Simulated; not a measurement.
# Phonons of ScAs (Fm-3m) against volume

Aim: how the phonons of ScAs (Fm-3m) shift with volume, and the thermal expansion that follows.

Main program and level: unnamed code; DFT PBEsol, scalar-relativistic, plane waves, PAW; PAW set soft_1.

**1. The starting structure**

It takes space group Fm-3m (No. 225, cubic). Conventional cell: a = 5.410 Å, b = 5.410 Å, c = 5.410 Å, α = 90.00°, β = 90.00°, γ = 90.00°. Sc has 6 As at 2.71 Å nearest. Nearest to As lie 6 Sc at 2.71 Å. Farther neighbours are not listed.

Structure file:

```cif
data_structure
_symmetry_space_group_name_H-M 'P 1'
_symmetry_Int_Tables_number 1
_cell_length_a 3.8256
_cell_length_b 3.8256
_cell_length_c 3.8256
_cell_angle_alpha 60.000
_cell_angle_beta 60.000
_cell_angle_gamma 60.000
_cell_volume 39.59
loop_
_atom_site_label
_atom_site_type_symbol
_atom_site_fract_x
_atom_site_fract_y
_atom_site_fract_z
_atom_site_occupancy
Sc1 Sc 0.00000 0.00000 0.00000 1
As2 As 0.50000 0.50000 0.50000 1
```

**2. Response at finite wavevector**

The cell comes from relaxations at this level that are not shown. Stability and thermal properties need the whole zone. Linear response on a 4×4×4 q mesh gives force constants as far as a supercell of that size would.

Input file input.yaml:

```yaml
crystal:
  lattice:
    - [0.0, 2.7051191697, 2.7051191697]
    - [2.7051191697, 0.0, 2.7051191697]
    - [2.7051191697, 2.7051191697, 0.0]
  atoms:
    - { symbol: Sc, position: [0.0, 0.0, 0.0] }
    - { symbol: As, position: [0.5, 0.5, 0.5] }
kpoints:
  mp_grid: { grid: [16, 16, 16] }
hamiltonian:
  xc: pbesol
  pseudopotentials: { kind: paw, paw: { folder: soft_1 }, xc_functional: pbe }
scf:
  occupations: { method: methfessel_paxton, width: 0.2 }
output:
  eigenvalues: true
phonons:
  method: dfpt
  qmesh: [4, 4, 4]
  temperatures: { t_max: 1000, t_step: 50 }
  qpath:
    path:
      - [[0.0, 0.0, 0.0], [0.5, 0.0, 0.5], [0.625, 0.25, 0.625]]
      - [[0.375, 0.375, 0.75], [0.0, 0.0, 0.0], [0.5, 0.5, 0.5], [0.5, 0.25, 0.75], [0.5, 0.0, 0.5]]
    npoints: 10
```

On the command line:

```console
$ dft run input.yaml --threads 4 --pin off --max-ram 10240MiB --backend cpu --events-out ev --progress --plain --runs-dir out
```

Numbers of over 12 decimals in the logs are rounded to 6 here.

The log of the run:

```text
Engine: dft, aarch64-unknown-linux-gnu
Pseudopotentials: kind: paw
Pseudopotential: Sc, paw, valence charge 11, recommended cutoff 420 eV (normal), soft_1/Sc.paw
Pseudopotential: As, paw, valence charge 15, recommended cutoff 420 eV (normal), soft_1/As.paw
Functional definition: PBEsol
  exchange = pbesol_x
  correlation = pbesol_c
Crystal: 2 atoms, lattice volume = 39.590 Å³
Basis set: ecut = 420 eV, 749 PW (Γ), exchange–correlation on 54×54×54 points (8 copies of the dense FFT grid, shifted against one another)
Bands: 17, of which v1, the nominal top of the filled ones, is band 13 counted from 1 (12 counted from 0)
Symmetry: 48 space group operations
k-points: 145 of 4096
Non-local potential: Sc, projectors of the file, l = 0: 3, l = 1: 2, l = 2: 3, l = 3: 1
Non-local potential: As, projectors of the file, l = 0: 2, l = 1: 2, l = 2: 3, l = 3: 1
PAW form: soft (Blöchl's): semilocal exchange-correlation on the pseudo side does not see the compensation charge
PAW frozen core: Sc, regenerated for the run's functional, and the local potential with it (the file was generated under x = pbe(κ = 0.804, μ = 0.219515), c = pbe(β = 0.066725))
PAW frozen core: As, regenerated for the run's functional, and the local potential with it (the file was generated under x = pbe(κ = 0.804, μ = 0.219515), c = pbe(β = 0.066725))
PAW one-centre angular grid: Sc, 590 points (default); XC on 64 Gauss nodes
PAW one-centre angular grid: As, 590 points (default); XC on 64 Gauss nodes
Initial density: superposition of atomic densities (chi_scale 0.1, normalization cell, long waves kept (reshape's long-wave potential 0.00 eV rms))
Initial wavefunctions: pseudopotential atomic-orbital guess
Functional: x = pbesol(κ = 0.804, μ = 0.123457), c = pbesol(β = 0.046)
SCF iter   1: F=—  HF=-6927.370510 eV  |F-HF|=—  |Δ(HF+E_count)|=         —  Δρ=3.72e-2  dr2=5.05e-1  ethr=3.10e-3  ⟨swp⟩=4.9  Hψ=10156  notcnv=0
preconditioner: auto → Kerker (q_TF=auto, 2.544 Å⁻¹)  [metal: Δε(μ)=0.043 eV  Ē_g=6.647 eV  σ=0.200 eV  W_gap=0.18  n_scr=14 (ndim 8)  ℏωp=16.7 eV  f_vac=0.000  D(μ)=0.33/eV (n_scr^D=0)]
SCF iter   2: F=—  HF=-6927.260399 eV  |F-HF|=—  |Δ(HF+E_count)|=   1.10e-1  S|Δr|=    0.00e0  Δρ=1.98e-2  dr2=9.95e-2  ethr=1.94e-3  ⟨swp⟩=2.0  Hψ=4181  notcnv=0
SCF iter   3: F=—  HF=-6927.244337 eV  |F-HF|=—  |Δ(HF+E_count)|=   1.61e-2  S|Δr|=    0.00e0  Δρ=7.73e-3  dr2=1.58e-2  ethr=3.83e-4  ⟨swp⟩=2.0  Hψ=4710  notcnv=0
SCF iter   4: F=—  HF=-6927.242756 eV  |F-HF|=—  |Δ(HF+E_count)|=   1.58e-3  S|Δr|=    0.00e0  Δρ=1.63e-3  dr2=1.16e-3  ethr=6.08e-5  ⟨swp⟩=2.0  Hψ=4649  notcnv=0
SCF iter   5: F=—  HF=-6927.242708 eV  |F-HF|=—  |Δ(HF+E_count)|=   4.73e-5  S|Δr|=    0.00e0  Δρ=7.50e-4  dr2=2.32e-4  ethr=4.48e-6  ⟨swp⟩=2.0  Hψ=4170  notcnv=0
SCF iter   6: F=—  HF=-6927.242721 eV  |F-HF|=—  |Δ(HF+E_count)|=   1.22e-5  S|Δr|=    0.00e0  Δρ=1.88e-4  dr2=1.97e-5  ethr=8.92e-7  ⟨swp⟩=2.2  Hψ=4217  notcnv=0
SCF iter   7: F=—  HF=-6927.242718 eV  |F-HF|=—  |Δ(HF+E_count)|=   2.62e-6  S|Δr|=    0.00e0  Δρ=3.56e-5  dr2=4.64e-7  ethr=7.56e-8  ⟨swp⟩=2.0  Hψ=3045  notcnv=0
SCF iter   8: F=—  HF=-6927.242720 eV  |F-HF|=—  |Δ(HF+E_count)|=   2.04e-6  S|Δr|=    0.00e0  Δρ=6.50e-6  dr2=2.24e-8  ethr=1.78e-9  ⟨swp⟩=2.0  Hψ=4206  notcnv=0
SCF iter   9: F=—  HF=-6927.242720 eV  |F-HF|=—  |Δ(HF+E_count)|=   2.65e-9  S|Δr|=    0.00e0  Δρ=8.16e-7  dr2=2.08e-10  ethr=8.61e-11  ⟨swp⟩=2.0  Hψ=2841  notcnv=0
SCF iter  10: F=-6927.242720 eV  HF=-6927.242720 eV  |F-HF|=9.09e-13  |Δ(HF+E_count)|=  5.57e-10  S|Δr|=    0.00e0  Δρ=9.92e-8  dr2=1.50e-12  ethr=1.00e-12  ⟨swp⟩=4.0  Hψ=12560  notcnv=0
SCF 1 converged in 10 iterations: F = -6927.242720 eV  dr2 = 1.50e-12
  greatest PAW one-centre occupation: 0.999 electrons in one spin orbital (limit 2), on the As atom at site 1 (counted from 0), in its partial waves of l = 2
Initial density: read from a saved state, or passed on in memory by an earlier SCF of this step, an earlier step, the calling program or the single point that the run made first
iter 1 solved again at ethr=3.28e-8 eV; its pass at ethr=3.10e-3 eV (dr2=8.52e-6 eV) is discarded
SCF iter   1: F=—  HF=-6927.242718 eV  |F-HF|=—  |Δ(HF+E_count)|=         —  Δρ=3.97e-7  dr2=3.13e-11  ethr=3.28e-8  ⟨swp⟩=3.0  Hψ=17147  notcnv=0
eigensolver tolerance schedule: the retry pair's looser diagonalisation over-reported the residual by 271785.17 of it (diagonalisation noise at an unbounded share of the residual, at the tolerance the schedule requests for it); recorded, not acted on — ethr = c·dr2/N_el stays at c = 1.0e-1
preconditioner: auto → Kerker (q_TF=auto, 2.544 Å⁻¹)  [metal: Δε(μ)=0.036 eV  Ē_g=6.970 eV  σ=0.200 eV  W_gap=0.15  n_scr=14 (ndim 8)  ℏωp=16.7 eV  f_vac=0.000  D(μ)=0.32/eV (n_scr^D=0)]
SCF iter   2: F=—  HF=-6927.242720 eV  |F-HF|=—  |Δ(HF+E_count)|=   1.53e-6  S|Δr|=    0.00e0  Δρ=2.74e-7  dr2=1.67e-11  ethr=1.00e-12  ⟨swp⟩=3.4  Hψ=5694  notcnv=0
SCF iter   3: F=-6927.242720 eV  HF=-6927.242720 eV  |F-HF|=1.82e-12  |Δ(HF+E_count)|=  6.37e-12  S|Δr|=    0.00e0  Δρ=1.67e-7  dr2=5.02e-12  ethr=1.00e-12  ⟨swp⟩=2.2  Hψ=5192  notcnv=0
SCF 2 converged in 3 iterations: F = -6927.242720 eV  dr2 = 5.02e-12
phonons: the bands overlap, so this run is a metal and interpolates without the dipole-dipole term. If the crystal is really an insulator or semiconductor, its LO-TO splitting is missing
NSCF: frozen V_eff on 145 k-points
NSCF: frozen V_eff on 349 k-points
DFPT response loops at q = (0, 0, 0) (fractional): preconditioner auto → Kerker (q_TF=auto, 2.544 Å⁻¹) (partly filled bands, converged f_vac=0.000); β = 1.00, the filter's whole step (`scf.mixing.beta` (0.50) is not read by the response loops under this deck's `scf.mixing.preconditioner`; to damp them name `kerker` or `kerker_dos`, under which they read `scf.mixing.beta`, and type it under 1.00, their step now; both keys bind the ground state too); Broyden in place of MSR1
NSCF: frozen V_eff on 4352 k-points
DFPT response loops at q = (0, 0, 0.25) (fractional): mixed as the last ones told, above
NSCF: frozen V_eff on 2196 k-points
DFPT response loops at q = (0, 0, -0.5) (fractional): mixed as the last ones told, above
NSCF: frozen V_eff on 2320 k-points
DFPT response loops at q = (0, 0.25, 0.25) (fractional): mixed as the last ones told, above
NSCF: frozen V_eff on 8192 k-points
DFPT response loops at q = (0, 0.25, -0.5) (fractional): mixed as the last ones told, above
NSCF: frozen V_eff on 4352 k-points
DFPT response loops at q = (0, 0.25, -0.25) (fractional): mixed as the last ones told, above
NSCF: frozen V_eff on 1242 k-points
DFPT response loops at q = (0, -0.5, -0.5) (fractional): mixed as the last ones told, above
NSCF: frozen V_eff on 2320 k-points
DFPT response loops at q = (0.25, -0.5, -0.25) (fractional): mixed as the last ones told, above
SCF converged after 10 iterations
Stability not checked: this state was not tested for a lower state beside it, because cold or Methfessel-Paxton smearing, or corrected tetrahedra, fill the levels in a way that the test cannot read (fill_not_monotonic; see scf.lower_state_search)
Free energy (F): -6927.242720 eV
Harris-Foulkes:  -6927.242720 eV  (|F-HF|=9.09e-13)
Internal energy: -6927.242326 eV  (E = F + TS)
E sigma→0 (E₀):  -6927.242622 eV
Entropy (-TS):   -0.000393 eV (-0.197 meV/atom)
Fermi energy:    10.988859 eV
Step filling:    the computed levels leave a gap of 0.0358 eV = 0.2 smearing widths at the electron count; against every level under it full and every level over it empty, smearing changes F+E_penalty+E_count by -0.322 meV and its σ→0 estimate by -0.223 meV
--- Per-component energies (eV) ---
  E_band       = -361.966792
  E_kinetic    = 307.625190
  E_local      = -2650.497840  (includes V_loc(G=0)·N_el)
  E_nonlocal   = -249.589704
  E_hartree    = 1348.450147
  E_xc         = -157.031067
  E_vxc        = -181.406151  (∫ρ·V_xc dr)
  E_paw        = -2937.636208  (= ΣΔE_a)
  E_vpaw       = -284.998648  (= ΣTr[D̂ρ^β])
  E_aug_tail   = 0.000030  (compensation charges beyond the density's cutoff)
  E_ewald      = -2589.658331
  E_core_change = 1.095455  (= ΣΔE_core)
  E_smearing   = -0.000393  (= −TS)
  E_closure    = 0.000000  (closes the sum)
  Σ components = -6927.242720   (vs F -6927.242720, Δ=0.00e0)
--- Band table (eV; the first three rows and the last of 145) ---
  k-point 0: bands = [... 9 lower, -0.7789, 11.9909, 11.9909, 11.9909, 11.9999, 11.9999, 11.9999, 12.4865]
  k-point 1: bands = [... 9 lower, -0.7295, 11.2519, 11.4556, 11.4556, 12.1119, 12.1119, 12.4362, 13.0079]
  k-point 2: bands = [... 9 lower, -0.5844, 10.3046, 10.8477, 10.8477, 12.2430, 12.2430, 12.6561, 13.7718]
  k-point 144: bands = [... 9 lower, 1.0490, 7.9093, 7.9093, 8.5159, 13.2825, 13.2825, 13.9281, 14.0434]
--- Phonons (Γ-DFPT): 2 representative perturbations + reference (Σ response iterations 6) ---
  ASR residual: 8.978e-5 → 0.000e0 eV/Å²; symmetrization residual: 1.421e-6 eV/Å²
  ASR residual per site (eV/Å²): 3.12e-5 8.98e-5
  Γ frequencies (cm⁻¹): 0.00 0.00 0.00 249.38 249.38 249.38
--- Phonons (arbitrary-q DFPT): 8 irreducible q on the 4×4×4 mesh ---
  q = [0.0000, 0.0000, 0.0000] (star 1, of the zone-centre solve; hermiticity 4.42e-7, symmetrization 3.48e-12): -0.00 0.00 0.00 249.38 249.38 249.38
  q = [0.0000, 0.0000, 0.2500] (star 8, 2 solved perturbations on 2176 of 4096 k-point pairs; hermiticity 3.61e-7, symmetrization 3.39e-12): 98.89 98.89 136.78 231.58 231.58 276.39
  q = [0.0000, 0.0000, -0.5000] (star 4, 2 solved perturbations on 1098 of 4096 k-point pairs; hermiticity 1.62e-13, symmetrization 9.14e-13): 169.95 169.95 191.66 191.66 204.19 282.93
  q = [0.0000, 0.2500, 0.2500] (star 6, 4 solved perturbations in 3616 linear systems a pass and spin channel, the states on 1160 of 4096 k-point pairs; hermiticity 5.70e-8, symmetrization 4.24e-13): 76.25 76.25 173.87 228.54 247.62 247.62
  q = [0.0000, 0.2500, -0.5000] (star 24, 4 solved perturbations in 12544 linear systems a pass and spin channel, the states on 4096 of 4096 k-point pairs; hermiticity 8.22e-7, symmetrization 1.22e-13): 134.67 147.80 158.14 223.24 235.37 264.19
  q = [0.0000, 0.2500, -0.2500] (star 12, 4 solved perturbations in 6672 linear systems a pass and spin channel, the states on 2176 of 4096 k-point pairs; hermiticity 5.94e-7, symmetrization 5.28e-13): 101.68 163.02 194.28 200.69 250.51 255.13
  q = [0.0000, -0.5000, -0.5000] (star 3, 4 solved perturbations in 1940 linear systems a pass and spin channel, the states on 621 of 4096 k-point pairs; hermiticity 1.13e-6, symmetrization 1.14e-12): 107.75 107.75 126.33 234.10 234.10 252.95
  q = [0.2500, -0.5000, -0.2500] (star 6, 4 solved perturbations in 3498 linear systems a pass and spin channel, the states on 1160 of 4096 k-point pairs; hermiticity 5.71e-7, symmetrization 2.19e-12): 120.04 120.04 187.52 230.54 250.10 250.10
  sum rule: each row above includes the acoustic sum rule's correction from the zone centre's row sums; it moved no ω² by more than (0.57 cm⁻¹)²
  mesh force constants: q→R imaginary residual 4.11e-18; ASR residual 8.978e-5 → 0.000e0 eV/Å²; symmetrization residual 8.882e-15 eV/Å²
  interpolated dispersion: 62 rows × 6 modes
  density of states and harmonic sums: on the 20×20×20 q-mesh, interpolated from the force constants of a 4×4×4 supercell (no non-analytic term)
  largest difference from the sums on the solved wave vectors: F 1.18e-2 eV, S 1.58e-5 and C_V 4.01e-6 eV/K
  zero-point energy: 0.070344 eV/cell   skipped modes (ω ≤ 0): 3   left out of the sums: 6.25e-5 of the cell's modes: C_V's classical limit lies that fraction below 3 k_B per atom; for a crystal, a wire or a layer, F and S can be off by more, and a phonons.interpolated_qmesh denser along its periods is the remedy for the sampling
```

It took 9.6 min on 4 threads of Arm Neoverse V2, shared host; peak memory 6.3 GiB.

This step gave:

```
volume per atom                                         : 19.80 Å³
gap on the k-mesh                                       : 0 eV
sum-rule residual before enforcement                    : 8.98e-5 eV/Å²
lowest frequency on the path                            : 0 cm⁻¹
point group                                             : m-3m
highest frequency on the path or at a solved wavevector : 284.3 cm⁻¹
mean frequency                                          : 189.1 cm⁻¹
Debye temperature (second moment)                       : 368 K
logarithmic mean frequency                              : 178.4 cm⁻¹
highest optical mode at the zone centre (no LO-TO term) : 249.4 cm⁻¹
lowest optical zone-centre mode                         : 249.4 cm⁻¹
lowest mode on the q mesh (acoustic modes at Γ apart)   : 76.25 cm⁻¹
zero-point energy per atom                              : 35.17 meV
heat capacity at 300 K                                  : 23.17 J/(mol atoms K)
vibrational entropy at 300 K                            : 29.74 J/(mol atoms K)
```

Frequencies (cm⁻¹) solved at each irreducible wavevector; negative means imaginary. Frequencies by wavevector, by row:

| q in reciprocal lattice units | star | mode 1 | mode 2 | mode 3 | mode 4 | mode 5 | mode 6 |
| --- | --- | --- | --- | --- | --- | --- | --- |
| 0 0 0 | 1 | 0 | 0 | 0 | 249.4 | 249.4 | 249.4 |
| 0 0 0.25 | 8 | 98.9 | 98.9 | 136.8 | 231.6 | 231.6 | 276.4 |
| 0 0 -0.5 | 4 | 169.9 | 169.9 | 191.7 | 191.7 | 204.2 | 282.9 |
| 0 0.25 0.25 | 6 | 76.2 | 76.2 | 173.9 | 228.5 | 247.6 | 247.6 |
| 0 0.25 -0.5 | 24 | 134.7 | 147.8 | 158.1 | 223.2 | 235.4 | 264.2 |
| 0 0.25 -0.25 | 12 | 101.7 | 163 | 194.3 | 200.7 | 250.5 | 255.1 |
| 0 -0.5 -0.5 | 3 | 107.8 | 107.8 | 126.3 | 234.1 | 234.1 | 252.9 |
| 0.25 -0.5 -0.25 | 6 | 120 | 120 | 187.5 | 230.5 | 250.1 | 250.1 |

Symmetry leaves 8 wavevectors to solve. The lowest mode among them, the acoustic zeros apart, lies at q = (0, 0.25, 0.25) and is real, 76.2 cm⁻¹.

**3. Relaxing at another volume, volume ratio 0.97**

The volume is scaled by 0.97 and held; symmetry leaves nothing to relax, so this is a single point. The modes can then be followed against volume.

input.yaml, the sections that differ from step 2:

```yaml
crystal:
  lattice:
    - [0.0, 2.6777928654, 2.6777928654]
    - [2.6777928654, 0.0, 2.6777928654]
    - [2.6777928654, 2.6777928654, 0.0]
  atoms:
    - { symbol: Sc, position: [0.0, 0.0, 0.0] }
    - { symbol: As, position: [0.5, 0.5, 0.5] }
output:
  forces: true
  stress: true
  eigenvalues: true
# kpoints, hamiltonian, scf: as in step 2
# phonons: removed
```

The log of the run:

```text
[...]
Crystal: 2 atoms, lattice volume = 38.403 Å³
Basis set: ecut = 420 eV, 749 PW (Γ), exchange–correlation on 54×54×54 points (8 copies of the dense FFT grid, shifted against one another)
Bands: 17, of which v1, the nominal top of the filled ones, is band 13 counted from 1 (12 counted from 0)
Symmetry: 48 space group operations
[...]
k-points: 145 of 4096
[...]
--- Band table (eV; the first three rows and the last of 145) ---
  k-point 0: bands = [... 9 lower, -0.4873, 12.4251, 12.4251, 12.4251, 12.4943, 12.4943, 12.4943, 12.9577]
  k-point 1: bands = [... 9 lower, -0.4356, 11.7014, 11.9115, 11.9115, 12.5572, 12.5572, 12.9155, 13.5111]
  k-point 2: bands = [... 9 lower, -0.2834, 10.7381, 11.2828, 11.2828, 12.6920, 12.6920, 13.1454, 14.3055]
  k-point 144: bands = [... 9 lower, 1.4238, 8.2727, 8.2727, 8.8987, 13.7844, 13.7844, 14.4766, 14.5889]
[key lines of the parts left out:]
SCF converged after 8 iterations
Free energy (F): -6927.231892 eV
Fermi energy:    11.411121 eV
P = ⅓ Tr σ = 2.9955 GPa (29.955 kbar)
```

Run time: 1.5 s. Hardware: 4 threads; peak memory 0.39 GiB.

This step gave:

```yaml
pressure: 2.996 GPa
volume_per_atom: 19.20 Å³
```

The run ends at a pressure of 3.00 GPa.

**4. Phonons at the other volume, volume ratio 0.97**

The phonons are repeated at this volume on the same k and q meshes.

input.yaml: that of step 3 with these lines changed.

```diff
@@ -16,4 +16,11 @@
 output:
-  forces: true
-  stress: true
   eigenvalues: true
+phonons:
+  method: dfpt
+  qmesh: [4, 4, 4]
+  temperatures: { t_max: 1000, t_step: 50 }
+  qpath:
+    path:
+      - [[0.0, 0.0, 0.0], [0.5, 0.0, 0.5], [0.625, 0.25, 0.625]]
+      - [[0.375, 0.375, 0.75], [0.0, 0.0, 0.0], [0.5, 0.5, 0.5], [0.5, 0.25, 0.75], [0.5, 0.0, 0.5]]
+    npoints: 10
```

The log of the run:

```text
[...]
Crystal: 2 atoms, lattice volume = 38.403 Å³
Basis set: ecut = 420 eV, 749 PW (Γ), exchange–correlation on 54×54×54 points (8 copies of the dense FFT grid, shifted against one another)
Bands: 17, of which v1, the nominal top of the filled ones, is band 13 counted from 1 (12 counted from 0)
Symmetry: 48 space group operations
k-points: 145 of 4096
[...]
SCF iter   1: F=—  HF=-6927.367239 eV  |F-HF|=—  |Δ(HF+E_count)|=         —  Δρ=3.83e-2  dr2=5.21e-1  ethr=3.10e-3  ⟨swp⟩=5.0  Hψ=10226  notcnv=0
[...]
SCF iter  10: F=-6927.231892 eV  HF=-6927.231892 eV  |F-HF|=9.09e-13  |Δ(HF+E_count)|=  5.74e-10  S|Δr|=    0.00e0  Δρ=7.89e-8  dr2=1.04e-12  ethr=1.00e-12  ⟨swp⟩=4.0  Hψ=12347  notcnv=0
SCF 1 converged in 10 iterations: F = -6927.231892 eV  dr2 = 1.04e-12
[...]
SCF iter   3: F=-6927.231892 eV  HF=-6927.231892 eV  |F-HF|=1.82e-12  |Δ(HF+E_count)|=  3.64e-12  S|Δr|=    0.00e0  Δρ=1.46e-7  dr2=3.88e-12  ethr=1.00e-12  ⟨swp⟩=2.3  Hψ=5346  notcnv=0
SCF 2 converged in 3 iterations: F = -6927.231892 eV  dr2 = 3.88e-12
[...]
NSCF: frozen V_eff on 145 k-points
[...]
SCF converged after 10 iterations
[...]
Free energy (F): -6927.231892 eV
[...]
Internal energy: -6927.231541 eV  (E = F + TS)
E sigma→0 (E₀):  -6927.231804 eV
Entropy (-TS):   -0.000351 eV (-0.176 meV/atom)
Fermi energy:    11.411128 eV
[...]
--- Band table (eV; the first three rows and the last of 145) ---
  k-point 0: bands = [... 9 lower, -0.4873, 12.4252, 12.4252, 12.4252, 12.4943, 12.4943, 12.4943, 12.9578]
  k-point 1: bands = [... 9 lower, -0.4356, 11.7014, 11.9115, 11.9115, 12.5573, 12.5573, 12.9156, 13.5112]
  k-point 2: bands = [... 9 lower, -0.2834, 10.7381, 11.2828, 11.2828, 12.6920, 12.6920, 13.1454, 14.3055]
  k-point 144: bands = [... 9 lower, 1.4238, 8.2727, 8.2727, 8.8987, 13.7844, 13.7844, 14.4766, 14.5890]
[...]
ASR residual: 3.991e-5 → 0.000e0 eV/Å²; symmetrization residual: 6.458e-7 eV/Å²
  ASR residual per site (eV/Å²): 2.30e-5 3.99e-5
  Γ frequencies (cm⁻¹): 0.00 0.00 0.00 264.50 264.50 264.50
--- Phonons (arbitrary-q DFPT): 8 irreducible q on the 4×4×4 mesh ---
[...]
interpolated dispersion: 62 rows × 6 modes
[...]
```

The job ended after 9.4 min (4 threads; peak memory 6.1 GiB).

This step gave:

```yaml
sum_rule_residual_before_enforcement: 3.99e-5 eV/Å²
highest_frequency_on_the_path_or_at_a_solved_wavevector: 294.8 cm⁻¹
mean_frequency: 198.6 cm⁻¹
debye_temperature_second_moment: 387 K
logarithmic_mean_frequency: 186.5 cm⁻¹
highest_optical_mode_at_the_zone_centre_no_lo_to_term: 264.5 cm⁻¹
lowest_optical_zone_centre_mode: 264.5 cm⁻¹
lowest_mode_on_the_q_mesh_acoustic_modes_at_gamma_apart: 76.66 cm⁻¹
zero_point_energy_per_atom: 36.93 meV
heat_capacity_at_300_k: 22.99 J/(mol atoms K)
vibrational_entropy_at_300_k: 28.73 J/(mol atoms K)
```

Frequencies (cm⁻¹) solved at each irreducible wavevector; negative means imaginary. Frequencies by wavevector, by row:

| q in reciprocal lattice units | star | mode 1 | mode 2 | mode 3 | mode 4 | mode 5 | mode 6 |
| --- | --- | --- | --- | --- | --- | --- | --- |
| 0 0 0 | 1 | 0 | 0 | 0 | 264.5 | 264.5 | 264.5 |
| 0 0 0.25 | 8 | 104.4 | 104.4 | 141.6 | 245.8 | 245.8 | 287.2 |
| 0 0 -0.5 | 4 | 178.3 | 178.3 | 204.8 | 204.8 | 211.6 | 293.7 |
| 0 0.25 0.25 | 6 | 76.7 | 76.7 | 183.7 | 238.7 | 263.2 | 263.2 |
| 0 0.25 -0.5 | 24 | 139.5 | 152.3 | 162.1 | 238.5 | 250.9 | 278.2 |
| 0 0.25 -0.25 | 12 | 101.8 | 172.9 | 202.3 | 212.8 | 266.2 | 266.7 |
| 0 -0.5 -0.5 | 3 | 109.2 | 109.2 | 126.1 | 250.8 | 250.8 | 270.5 |
| 0.25 -0.5 -0.25 | 6 | 120.6 | 120.6 | 195.4 | 243.2 | 267 | 267 |

The highest optical mode at the zone centre (no LO-TO term) is 264.5 cm⁻¹, +15.1 cm⁻¹ against the base run.

(Continued in part 2 of 2.)

[Logs are printed without paths, hosts, clocks, repeated set-up lines and the standing remarks that a program may print on its own settings, such as how far it seeks lower states.]

[Hosts, paths, dates, database ids (printed as entryN), source tags and the programs' standing remarks are cut or masked in the printed files.]
